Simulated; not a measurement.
# AlN (P6_3mc): free strain along c against strain, fitted and tested on a withheld row

The database entry behind the starting cell differs from later determinations by our own check (inner coordinate u about 0.002 short), so it need not match the best structure at ambient conditions.

System: AlN (P6_3mc), 2 N and 2 Al in the cell. From the study “AlN (P6_3mc): modes against biaxial strain in the (0001) plane, that of a and b”.

Method: DFT LDA, scalar-relativistic, plane waves, PAW; PAW set soft_1. Settings shared by all rows: cutoff 420 eV, 9×9×6 k-mesh. The PAW files were made for PBE; the program adapts parts of them to the functional of the run, but their partial waves stay those of PBE, an approximation that was not tested in this session. Only the zone centre was solved, so an instability at another wavevector cannot show here.

Stress is positive in compression; energies are extrapolated to zero smearing, and E0 is that at rest; the axis is the normal of the plane; the edges not held and the atoms are relaxed in each cell.

The table, with one value held back:

| strain (%) | free strain along c (%) |
| --- | --- |
| -4 | 2.223 |
| -3 | 1.698 |
| -2 | 1.155 |
| -1 | 0.590 |
| 0 | 0.000 |
| 1 | -0.625 |
| 2 | -1.294 |
| 3 | ? |
| 4 | -2.837 |

**Question.** Fit the rows given and predict the free strain along c at strain = 3 %.

**Law.** A free edge answers a strain in proportion at first, so a cubic holds the ratio and its change. In symbols, y = c0 + c1 x + c2 x² + c3 x³, both in %, with free strain along c in %.

**Fit.** Least squares on 8 rows gives c0 = 0.003838, c1 = -0.60644, c2 = -0.0193 and c3 = -0.0016396.

```csv
strain (%),computed,fit,computed − fit
-4,2.223,2.2257,-0.0027
-3,1.698,1.6937,0.0043
-2,1.155,1.1526,0.0024
-1,0.590,0.5926,-0.0026
0,0.000,0.0038,-0.0038
1,-0.625,-0.6235,-0.0015
2,-1.294,-1.2994,0.0054
4,-2.837,-2.8357,-0.0013
```

At zero strain the ratio is −c1 = 0.606, the biaxial relaxation ratio of this plane.

**Prediction.** At strain = 3 % the law predicts -2.0335 %. The computed value is -2.022 %, 0.0115 above the prediction (0.6 % of it). The row lies between fitted rows, so this is an interpolation. The miss is 3.5 times the rms residual of the fit, 0.0033.

Measured cost of this study's runs, whether or not they are used above (LDA, AlN, 4 atoms, k-mesh 9×9×6, cutoff 420 eV), all on 8 threads of Arm Neoverse V1, shared host:

| run | runs | wall time |
| --- | --- | --- |
| cell relaxation | 10 | 1.1 to 4 s each |
| DFPT phonons | 9 | 13 to 16 s each |

[Logs are printed without paths, hosts, clocks, repeated set-up lines and the standing remarks that a program may print on its own settings, such as how far it seeks lower states.]

[Hosts, paths, dates, database ids (printed as entryN), source tags and the programs' standing remarks are cut or masked in the printed files.]
